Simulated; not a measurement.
# Charge state −2 of N_F in Rb2LiAlF6 (Fm-3m), part 2 of 2

One charge state (−2) of a substitutional impurity in Rb2LiAlF6 (Fm-3m), run in a cell of 40 host atoms with 1 F taken out and 1 N put in.

Plane-wave PAW DFT, PBEsol; relaxation and single points of a defect supercell at fixed charge in a uniform background.

So far: Starting point; Relaxation, PBEsol.

## Step 3: Single point on the relaxed structure

Level of this step: plane-wave PAW DFT, PBEsol; single point of a charged defect supercell on the structure relaxed with PBEsol; PAW set soft_1.

This run also reports how far each state near the gap is spread.

qm2.point/input.yaml

```yaml
crystal:
  checkpoint: "../qm2.relax.run"
  host: checkpoint
total_charge: -2
basis:
  ecutwfc: 420
  xc_grid: 2
hamiltonian:
  xc: pbesol
  pseudopotentials: { kind: paw, paw: { folder: soft_1 }, xc_functional: pbe }
kpoints:
  mp_grid: { grid: [1, 1, 1], shift: [0.25, 0.25, 0.25] }
scf:
  occupations: { method: fermi_dirac, width: 0.01 }
  max_iter: 80
output:
  forces: true
  eigenvalues: true
  charged_corrections:
    epsilon: 2.22
    static_epsilon: 10.83
    defect_position: [0.772082, 0.5, 0.5]
  eigenstates: { localisation: true }
  populations: true
  band_densities: [{ bands: [v1, v1] }, { bands: [c1, c1] }]
  write_density: true
  write_potential: true
  volumetric_format: npy
  elf: true
checkpoint:
  read: "../qm2.relax.run"
  write: "../qm2.point.run"
  compress: false
  write_wavefunctions: false
  write_every: 100000
```

Launch:

```console
dft run input.yaml --threads 4 --pin off --max-ram 15073MiB --backend cpu --events-out ev --progress --plain --runs-dir out
```

Numbers of over 12 decimals in the logs are rounded to 6 here.

The program printed:

```text
[...]
crystal.checkpoint: the structure is that of <dir>, a `relax` run, at its step 10: its result, under pbesol at a charge of -2 e; 40 atoms read, 0 with a starting moment; crystal.structure_sha256 for this input is
[...]
Crystal: 40 atoms, lattice volume = 525.117 Å³
Basis set: ecut = 420 eV, 10251 PW (Γ), exchange–correlation on 108×108×108 points (8 copies of the dense FFT grid, shifted against one another)
Bands: 172, of which v1, the nominal top of the filled ones, is band 132 counted from 1 (131 counted from 0)
Symmetry: 1 space group operations
[...]
k-points: 1
[...]
Stability of the state it starts from, as read at its close in the unpolarized treatment: not read negative (Ritz values of 1 − χ₀K, real part plus size of imaginary part, from 1.1 to 1.3, by its mixing steps under no symmetry)
[...]
iter 1 solved again at ethr=1.80e-10 eV; its pass at ethr=3.10e-3 eV (dr2=4.76e-7 eV) is discarded
[...]
SCF iter   3: F=-47475.902568 eV  HF=-47475.902568 eV  |F-HF|=5.75e-10  |Δ(HF+E_count)|=   9.60e-9  Δρ=3.88e-6  dr2=4.93e-8  ethr=3.79e-11  ⟨swp⟩=9.0  Hψ=1015  notcnv=0
SCF 1 converged in 3 iterations: F = -47475.902568 eV  dr2 = 4.93e-8
[...]
SCF converged after 3 iterations
Free energy (F): -47475.902568 eV
[...]
Internal energy: -47475.902568 eV  (E = F + TS)
E sigma→0 (E₀):  -47475.902568 eV
Fermi energy:    9.294361 eV
[...]
--- Forces (eV/Å), atoms counted from 1 ---
  atom   1  Rb     0.00024361     0.00004882    -0.00123921
  atom   2  Rb    -0.00015707    -0.00074999     0.00178677
  atom   3  Rb    -0.00152693     0.00027866    -0.00048597
  atom   4  Rb    -0.00140115    -0.00019717    -0.00038015
  [... 2 atoms left out ...]
  atom   7  Rb    -0.00088693     0.00075048     0.00009418
  atom   8  Rb    -0.00125097    -0.00061312    -0.00043056
  [... 3 atoms left out ...]
  atom  12  Li    -0.00458776    -0.00035539     0.00152759
  [... 1 atom left out ...]
  atom  14  Al     0.00020481     0.00572348     0.00434834
  [... 13 atoms left out ...]
  atom  28  N     -0.00252913    -0.00212533    -0.00202091
  [... 1 atom left out ...]
  atom  30  F      0.00303937    -0.00494625     0.00057560
  [... 2 atoms left out ...]
  atom  33  F      0.00212472     0.00173700     0.00035780
  [... 4 atoms left out ...]
  atom  38  F      0.00155145    -0.00103910     0.00196012
  [... 2 atoms left out ...]
  max |Σ_I F_I| component: 9.43e-5 eV/Å
--- Charged-cell corrections in eV (Makov–Payne, q = -2.000 e, ε = 2.220 of the electrons, 10.830 with the ions) ---
[...]
E_corr1          = +4.562277  (monopole, q²α_M/2εL)
  F Makov-Payne    = n/a  (the rows are of the electrons' constant alone; dft place-levels tells what screens the charge)
[...]
--- Band table (eV) ---
[...]
--- Löwdin populations: 40 sites ---
  site symbol       q [e]
     0     Rb      8.0898
     1     Rb      8.0899
     2     Rb      8.0972
     3     Rb      8.0970
  [... 2 atoms left out ...]
     6     Rb      8.0928
     7     Rb      8.0930
  [... 3 atoms left out ...]
    11     Li      2.2367
  [... 1 atom left out ...]
    13     Al      2.0257
  [... 13 atoms left out ...]
    27      N      6.4967
  [... 1 atom left out ...]
    29      F      7.6489
  [... 2 atoms left out ...]
    32      F      7.6534
  [... 4 atoms left out ...]
    37      F      7.6503
  [... 2 atoms left out ...]
  spilling = 0.006022 (of n_electrons = 264.000000)
--- Band densities, each state counted as filled ---
  window                                       electrons  max residual (eV)  cut levels
  bands: [v1, v1]                               2.000000             1.5e-9           0
  bands: [c1, c1]                               2.000000             8.8e-5           0
```

It took 5.9 s on 4 threads of Arm Neoverse V1, shared host; peak memory 0.79 GiB; 20 s of CPU time.

States next to the filling edge at the first k-point, on the run's own zero (eigenstates.tsv). The participation number counts the atoms that a state is spread over, of 40; bands count from 0.

```
spin  band  energy (eV)  occupation  participation  largest share on  share
both   126        2.458        2.00            5.3               F33   0.24
both   127        2.560        2.00            5.1               F18   0.33
both   128        2.573        2.00            5.2               F18   0.33
both   129        6.436        2.00            2.3               N28   0.63
both   130        7.886        2.00            1.9               N28   0.73
both   131        7.924        2.00            1.8               N28   0.73
both   132       10.664        0.00           38.6              Li11   0.04
both   133       11.966        0.00           31.1               F27   0.06
both   134       12.083        0.00           29.6               F39   0.08
both   135       12.090        0.00           30.4               F35   0.08
both   136       12.437        0.00           33.3              Li11   0.07
```

Under PBEsol at one point at (¼, ¼, ¼), the highest filled state is spread over 2 of 40 atoms, and the lowest empty one, 2.74 eV above it, is spread over 39 of 40 atoms.

Löwdin populations of the atoms near the centre, and their excess over far atoms of the same element, which can also hold differences between inequivalent host sites (the log counts sites from 0):

```
atom  distance from the centre (Å)  electrons  excess
 N28                          0.06      6.497       -
Al14                          1.69      2.026   0.307
Li12                          1.86      2.237   0.028
 Rb3                          2.74      8.097   0.007
 Rb8                          2.75      8.093   0.003
 Rb7                          2.75      8.093   0.003
 Rb4                          2.75      8.097   0.007
 F38                          2.85      7.650   0.041
```

Smooth density of the highest filled band in the ac plane at fractional y = 0.500, through the centre, with atoms of Li and Al and F and N within 0.45 Å of it.

Ten steps, logarithmic in the rise over the least value, from '0' (-0.01 × 1e-1 Å⁻³) to '9' (7.20 × 1e-1 Å⁻³), each cell a mean:
```
00000000000000000000000
00000000000000000000000
00000000000000000000000
01000000000000000000000
12100000000110000000001
42000000000110001111003
30000000000000112222102
00000000000000124444210
00000000000001235665421
00000000000001247986431
00000000000000136996320
00000000000000026995210
00000000000001247996421
00000000000001246776431
00000000000001234554320
20000000000000123333201
41000000000110011221003
22100000000110000100002
01100000000000000000000
00000000000000000000000
00000000000000000000000
00000000000000000000000
00000000000000000000000
```
Columns run along a (8.1 Å), rows up along c (8.1 Å). Atoms in or near the plane, at fractional coordinates: Li at (0.01, 0.00), Li at (0.54, 0.50), Al at (0.98, 0.50), Al at (0.50, 0.00), F at (0.21, 0.50), F at (0.72, 0.00), F at (0.02, 0.75), F at (0.49, 0.22), F at (0.27, 0.00), N at (0.77, 0.50), F at (0.02, 0.25), F at (0.49, 0.78).

Smooth density of the lowest empty band in the ac plane at fractional y = 0.500, through the centre, with atoms of Li and Al and F and N within 0.45 Å of it.

Ten steps, logarithmic in the rise over the least value, from '0' (0.000 Å⁻³) to '9' (0.051 Å⁻³), each cell a mean:
```
53231576255555369614554
32331131355555424224554
32232112343344431234554
11123333205751333344431
66213333218982233333303
97313444317850233322116
75123444423311232211005
22333345554333321100001
55531235565543320232024
66523424666532211576224
45538853666555222698413
45459953666566336797413
56536624666532135775124
66520025666542123431145
33333345555433211100233
55123445543211221111102
98313444314650122222105
87213444228971133333206
42023333217860333334322
22333322222324432234443
33443010244456421124544
43431266255556447624553
65331598245455379834553
```
Columns run along a (8.1 Å), rows up along c (8.1 Å). Atoms in or near the plane, at fractional coordinates: Li at (0.01, 0.00), Li at (0.54, 0.50), Al at (0.98, 0.50), Al at (0.50, 0.00), F at (0.21, 0.50), F at (0.72, 0.00), F at (0.02, 0.75), F at (0.49, 0.22), F at (0.27, 0.00), N at (0.77, 0.50), F at (0.02, 0.25), F at (0.49, 0.78).

ELF in the ac plane at fractional y = 0.500, through the centre, with atoms of Li and Al and F and N within 0.45 Å of it. It is the smooth field of the valence electrons, not physical close to the nuclei.

Ten even steps from '0' (0.08 × 1e-1) to '9' (9.66 × 1e-1), each cell a mean:
```
85037877730002777785105
10015787411221367863000
33101443126762024430013
87510000157776100000157
77740000377577300000278
57850000377787300000278
77730000267875100110157
76300000025541013442125
42114541001100157776422
01368874100020278888730
01687786200794178448730
01686686300895177338720
01477885100251278778730
21136762000000268887521
65201210013320035654114
87620000157764001221147
67740000378787200000268
67850000377577300000278
88730000277777200000268
65300221037874012210035
10003675213541257751000
52027877620001577874002
97038757840002776686108
```
Columns run along a (8.1 Å), rows up along c (8.1 Å). Atoms in or near the plane, at fractional coordinates: Li at (0.01, 0.00), Li at (0.54, 0.50), Al at (0.98, 0.50), Al at (0.50, 0.00), F at (0.21, 0.50), F at (0.72, 0.00), F at (0.02, 0.75), F at (0.49, 0.22), F at (0.27, 0.00), N at (0.77, 0.50), F at (0.02, 0.25), F at (0.49, 0.78).

## Step 4: A series in cutoff

qm2.s0/input.yaml

```yaml
crystal:
  checkpoint: "../qm2.relax.run"
  host: checkpoint
total_charge: -2
basis:
  ecutwfc: 250
  xc_grid: 2
hamiltonian:
  xc: pbesol
  pseudopotentials: { kind: paw, paw: { folder: soft_1 }, xc_functional: pbe }
kpoints:
  mp_grid: { grid: [1, 1, 1], shift: [0.25, 0.25, 0.25] }
scf:
  occupations: { method: fermi_dirac, width: 0.01 }
  max_iter: 80
output:
  forces: true
  eigenvalues: true
  charged_corrections:
    epsilon: 2.22
    static_epsilon: 10.83
    defect_position: [0.772082, 0.5, 0.5]
checkpoint:
  write: "../qm2.s0.run"
  compress: false
  write_wavefunctions: false
  write_every: 100000
```

Single points on the same structure, on Arm Neoverse V1, shared host:

| setting | threads | energy less the last (eV) | largest force (eV/Å) | SCF cycles | time | peak memory (GiB) |
| --- | --- | --- | --- | --- | --- | --- |
| 250 | 4 | 47.6859 | 0.364 | 12 | 5 s | 0.55 |
| 300 | 4 | 10.0386 | 0.111 | 13 | 5.8 s | 0.61 |
| 350 | 4 | 1.8326 | 0.036 | 13 | 7.2 s | 0.68 |
| 460 | 4 | 0.0397 | 0.008 | 12 | 9.2 s | 0.89 |
| 700 | 4 | 0.0116 | 0.007 | 12 | 16 s | 1.4 |
| 800 | 4 | 0.0000 | 0.007 | 12 | 19 s | 1.6 |

From the caveats of place-levels on the PBEsol run of this state at one point at (¼, ¼, ¼), each cut to its opening words:

- charge −2: it parts from the run that its charge is read beside by 2 carriers, of which the mean alone is read, by its potential at epsilon 2.22, taken for that of held [...]

## Step 5: Outcome

```yaml
charge: −2
total_moment: none, the run has no spin polarisation
energy_gained_in_the_first_finished_relaxation_of_this_state_as_set_up: 2.70 eV, from the randomly displaced start
largest_displacement_from_the_ideal_sites: 0.33 Å
neighbours_of_n28: Al 1.75, Li 1.81, Rb 2.74, Rb 2.75, Rb 2.75, Rb 2.75 Å
correction_by_place_levels_image_charge_and_alignment_pbesol: 1.11 eV
move_of_n28_off_its_site: 0.06 Å
highest_filled_state_at_the_first_k_point: spread over 2 of 40 atoms
lowest_empty_state_at_the_first_k_point: 2.74 eV above it, spread over 39 of 40 atoms
```

**Reading.** At charge −2 the cell relaxes by 2.70 eV from its start (a figure that depends in part on that start) in its first finished relaxation; after the last one (PBEsol) atoms stand up to 0.33 Å from the ideal sites; at the first k-point the highest filled state is spread over 2 of 40 atoms and the lowest empty one lies 2.74 eV above it. place-levels (PBEsol) holds charge −2 at 0 μB, and puts (−1/−2) at 6.11 eV above the valence top, with a gap of 7.52 eV. The energy fell by 2.698 eV from the randomly displaced start; against the sites as typed, Li12 ends farthest off, by 0.33 Å, once the mean shift is taken out. Against a neutral run at the same places, place-levels reads the difference in charge as narrow (1.25 Å where it is widest against the cell, wide from 1.40 Å); the carrier so read can be that of either run. Limits: one k-point off the zone centre stands for the whole zone; the images are only 8.1 Å apart; PBEsol makes the gap too small and tends to spread out bound carriers.

[Logs are printed without paths, hosts, clocks, repeated set-up lines and the standing remarks that a program may print on its own settings, such as how far it seeks lower states.]

[Hosts, paths, dates, database ids (printed as entryN), source tags and the programs' standing remarks are cut or masked in the printed files.]

[A defect's name tells the site on which it was built; relaxed atoms can leave that site.]

[For some hosts the program warned that the k-mesh of the response run may be too coarse for force constants and the static dielectric constant; such warnings are not shown here.]
